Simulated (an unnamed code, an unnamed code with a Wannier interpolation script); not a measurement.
Rows from a G0W0 calculation on Cd2SnO4 (Pbam) (unnamed code; G0W0 on LDA, plane waves, PAW; 4×2×4 mesh, 730 empty bands, screening to 150 eV), in eV. Spin-orbit coupling is left out.

```csv
row,k,band,start,Σx,Σc at the solution,Vxc
A,"(0.000, 0.000, -0.500)",c1,16.034,-13.215,-4.511,-18.753
B,Γ,v1,10.882,-28.682,4.652,-23.610
C,Γ,c2,14.637,-14.494,-3.695,-19.058
D,Γ,c1,11.405,-12.367,-3.367,-16.362
E,"(0.000, 0.000, -0.500)",c2,16.198,-9.354,-5.116,-15.508
F,"(0.000, 0.000, -0.500)",v1,10.900,-28.272,4.516,-23.369
```

Q: Work out each quasiparticle level and how far it moved.

The quasiparticle equation reads E = start + Σx + Σc(E) − Vxc.

```csv
row,E (eV),shift (eV)
A,17.060,+1.027
B,10.462,−0.420
C,15.506,+0.869
D,12.032,+0.627
E,17.235,+1.037
F,10.513,−0.388
```

The gap over the computed points goes from 0.50 eV to 1.52 eV.

Limits: not at the basis limit; d shell near the gap, gap tends to lie low; no spin-orbit coupling; coarse k mesh.

Cost of the run (unnamed code, G0W0, LDA, Cd2SnO4, 14 atoms, k-mesh 4×2×4, cutoff 420 eV, 730 empty bands, screening cutoff 150 eV, contour deformation): 91 s of wall time on 1 × NVIDIA H100 80GB HBM3 (shared by up to 6 runs) with 3 threads of AMD EPYC 7R13 (Zen 3), shared host.

[Paths, hosts, dates, memory and timing lines, banners, echoed tables and standing remarks are left out of the program output.]

[Logs are printed without paths, hosts, clocks, repeated set-up lines and the standing remarks that a program may print on its own settings, such as how far it seeks lower states.]

[Runs of the session that timed out or met a known fault of the program may be left out.]

[Hosts, paths, dates, database ids (printed as entryN), source tags and the programs' standing remarks are cut or masked in the printed files.]
